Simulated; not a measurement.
# YAl2 with a Y vacancy: spectral function in the small cell's zone, part 3 of 3

Wanted: the spectral function A(k,E) of YAl2 with a Y vacancy along the parent's path.

DFT, PBEsol, plane-wave PAW, default files, scalar-relativistic.

So far. Step 2 (The host crystal): The run ends at a pressure of -1.27 GPa.

### Step 4. Unfolding onto the small cell (continued)

The intensity has structure finer than the step of the table below, so its rows give means over 1 eV, whole bins alone (the curve runs from -24.3 to 1.43 eV). Peaks (eV: height): Y L-beta2 -0.9: 99.9; Al K-beta -6.5: 36.8, -3.9: 57.9, -1.6: 100.0; Al L2,3 -7.7: 94.1, -7.1: 41.6, -6.5: 69.0, -3.7: 96.1, -2.5: 30.0, -0.7: 27.4.

Shapes are the site's partial DOS without matrix elements, which overweights lines from ligand s bands. The intensity by emission energy less the core level's binding energy, zero at the Fermi level; means over each step; values in % of the unpolarised maximum:

| emission energy less the core level's binding energy (eV) | Y L-beta2 | Al K-beta | Al L2,3 |
| --- | --- | --- | --- |
| -23 | 1.14 | 2.65 | 0.429 |
| -22 | 1.52 | 4.98 | 1.31 |
| -21 | 0.768 | 0.483 | 0.00157 |
| -20 | 0.531 | 0.221 | 0.00117 |
| -19 | 0.498 | 0.178 | 0.00122 |
| -18 | 0.524 | 0.175 | 0.00138 |
| -17 | 0.579 | 0.189 | 0.00162 |
| -16 | 0.659 | 0.214 | 0.00196 |
| -15 | 0.766 | 0.250 | 0.00244 |
| -14 | 0.912 | 0.304 | 0.00317 |
| -13 | 1.11 | 0.383 | 0.00431 |
| -12 | 1.40 | 0.507 | 0.00633 |
| -11 | 1.86 | 0.729 | 0.0106 |
| -10 | 2.68 | 1.25 | 0.0256 |
| -9 | 4.62 | 4.69 | 14.7 |
| -8 | 9.19 | 19.6 | 62.2 |
| -7 | 14.6 | 26.7 | 37.9 |
| -6 | 17.3 | 26.1 | 27.2 |
| -5 | 23.0 | 31.2 | 21.3 |
| -4 | 39.0 | 54.8 | 66.0 |
| -3 | 52.0 | 53.3 | 32.1 |
| -2 | 76.2 | 92.8 | 17.7 |
| -1 | 97.1 | 81.1 | 21.8 |
| 0 | 68.3 | 32.5 | 7.12 |

Table of broadened DOS, unweighted empty DOS by E, zero at the Fermi level; read off at these points:

E (eV), broadened DOS, unweighted empty DOS (states/eV/cell) and a bar:
```
    -0.93        0.0 
    -0.82        0.0 
    -0.62        0.0 
    -0.53        0.1 
    -0.33        0.7 #
    -0.23        1.7 ###
    -0.03        5.0 ########
     0.07        6.9 ###########
     0.28        8.6 ##############
     0.38        8.3 #############
     0.57        7.4 ############
     0.68        7.7 ############
     0.88       10.1 ################
     0.97       11.9 ###################
     1.18       15.0 ########################
     1.27       15.6 #########################
     1.48       15.5 #########################
     1.57       15.6 #########################
     1.77       16.9 ###########################
     1.88       17.9 #############################
     2.08       18.8 ##############################
     2.17       18.2 #############################
```

Recipe: projected DOS times atomic cross section and asymmetry factor (unpolarised light, 45° from the beam), occupied states only, Fermi edge at 300 K, a Lorentzian width of 0.2 eV growing by 0 eV per eV of binding energy, and a resolution of 0.15 eV. Curves are cut 10 eV under the photon energy, above any shell that the free atom's threshold puts out of reach, or at the lower edge of the window: 11.2 eV at 21.2 eV, 24.3 eV at 150 eV, 24.3 eV at 400 eV, 24.3 eV at 1486.7 eV and 24.3 eV at 5414.7 eV. A star in tables and legends marks shells that hold the states left over by the projection (0.6 % of the filled ones), a stand-in for orbitals that the files don't project on. Matrix elements of the solid and inelastic losses aren't modelled, nor non-dipole terms, which matter above 3 keV.

How the area divides among the shells (%):

| shell | 21.2 eV | 150 eV | 400 eV | 1486.7 eV | 5414.7 eV |
| --- | --- | --- | --- | --- | --- |
| Al 3s | 2.4 | 8.6 | 6.0 | 4.6 | 4.1 |
| Al 3p | 3.8 | 15.7 | 6.1 | 1.6 | 0.5 |
| Y 4p | 0.0 | 57.4 | 70.3 | 86.1 | 92.3 |
| Y 4d | 93.5 | 17.7 | 17.0 | 7.0 | 2.1 |

Cross sections used, in Mb an electron:

| shell | 21.2 eV | 150 eV | 400 eV | 1486.7 eV | 5414.7 eV |
| --- | --- | --- | --- | --- | --- |
| Al 3s | 0.15 | 0.028 | 0.0054 | 3.5e-4 | 1.3e-5 |
| Al 3p | 0.070 | 0.018 | 0.0019 | 4.0e-5 | 4.4e-7 |
| Y 4p | - | 0.051 | 0.020 | 0.0021 | 8.9e-5 |
| Y 4d | 4.2 | 0.040 | 0.012 | 4.0e-4 | 4.7e-6 |

States with weight above 0.08 nearest the zero at Γ of the zone, within the window kept, -9.0 to 3.0 eV (levels that the program groups as degenerate share a row):

| E (eV) | weight, total |
| --- | --- |
| -3.24 | 0.32 |
| -2.52 | 2.64 |
| -2.19 | 2.74 |
| -1.75 | 1.86 |
| 0.67 | 0.34 |
| 0.74 | 0.61 |
| 0.85 | 0.11 |
| 1.23 | 0.27 |
| 1.66 | 0.24 |
| 1.93 | 0.83 |

States with weight above 0.08 nearest the zero at X of the zone, within the window kept, -9.0 to 3.0 eV (levels that the program groups as degenerate share a row):

| E (eV) | weight, total |
| --- | --- |
| -0.12 | 0.33 |
| 0.10 | 0.99 |
| 0.53 | 0.66 |
| 0.67 | 0.22 |
| 0.74 | 0.13 |
| 0.77 | 0.99 |
| 0.85 | 0.96 |
| 1.00 | 0.99 |
| 1.23 | 0.91 |
| 1.66 | 0.59 |

The largest force component on a free atom is 0.028 eV/Å, so the atoms are at rest for these settings too. At the Fermi level the DOS is 10.45 states/eV a cell, and on the broadened curves Y 4d holds 56 % of the total there.

### Step 5. What came out

```json
{"least gap of the main run, on its meshes and path": "under 0.05 eV or none", "weight of the stored levels near the edges (6 eV each way at most) held by levels of under half a state": "43 %, in 23.4 levels a point", "strongest listed peak within 13 eV of the zero, at 1486.7 eV": "0.5 eV binding, mostly Y 4d", "strongest listed peak within 13 eV of the zero, at 21.2 eV": "0.5 eV binding, mostly Y 4d", "Y 4d centre of the filled part": "-2.20 eV (2.3 states an atom)"}
```

In YAl2 with a Y vacancy, 36 % of the unfolded weight of the stored levels near the edges (6 eV each way at most) lies in levels of weight 0.8 or more, which follow one band of the small cell, and 43 % in levels under 0.5 (counting the strongest levels, 40 or so a point); close or degenerate levels can share a band's weight without a visible splitting, and the cell has no clear gap on its mesh. At 21.2 eV the valence spectrum has its highest listed peaks within 10.8 eV at 0.5 eV (Y 4d), 1.6 eV (Y 4d) and 3.6 eV (Y 4d). At 1486.7 eV the valence spectrum has its highest listed peaks within 13 eV at 0.5 eV (Y 4d), 1.6 eV (Y 4d), 2.5 eV (Y 4d), 3.6 eV (mixed, Al 3s leading) and 7.7 eV (Al 3s), and the deeper Y 4p line at 22.4 eV is higher still (without the spin–orbit splitting that a measurement shows). The shell named is the one with most of the intensity, cross sections included, not always the one with most states there. The structure comes from a computed Materials Project entry, not from a measurement. Point labels of the unfolded spectra are those of the small cell's ideal zone; band tables of other cells use their own zones, and a strained cell shifts the points a little. One cell of 23 atoms and one direction of each star were sampled; over many such cells the split levels would merge into broadened bands.

Wall times of the underlying runs (PBEsol, cutoff 420 eV), all on 4 threads of Intel Xeon at 2.60GHz (Ice Lake), shared host:

| run | formula | atoms | k-mesh | wall time |
| --- | --- | --- | --- | --- |
| SCF | YAl2 | 6 | 6×6×6 | 0.76 s |
| relaxation of atoms | Y7Al16 | 23 | 4×4×4 | 14 s |
| SCF, states at listed k-points and DOS | Y7Al16 | 23 | 4×4×4 | 40 s |

[Logs are printed without paths, hosts, clocks, repeated set-up lines and the standing remarks that a program may print on its own settings, such as how far it seeks lower states.]

[Hosts, paths, dates, database ids (printed as entryN), source tags and the programs' standing remarks are cut or masked in the printed files.]

[Maps of the electrostatic potential energy from the program leave out the sawtooth potential of an applied field or a dipole correction, so their vacuum need not be flat; work functions include it.]
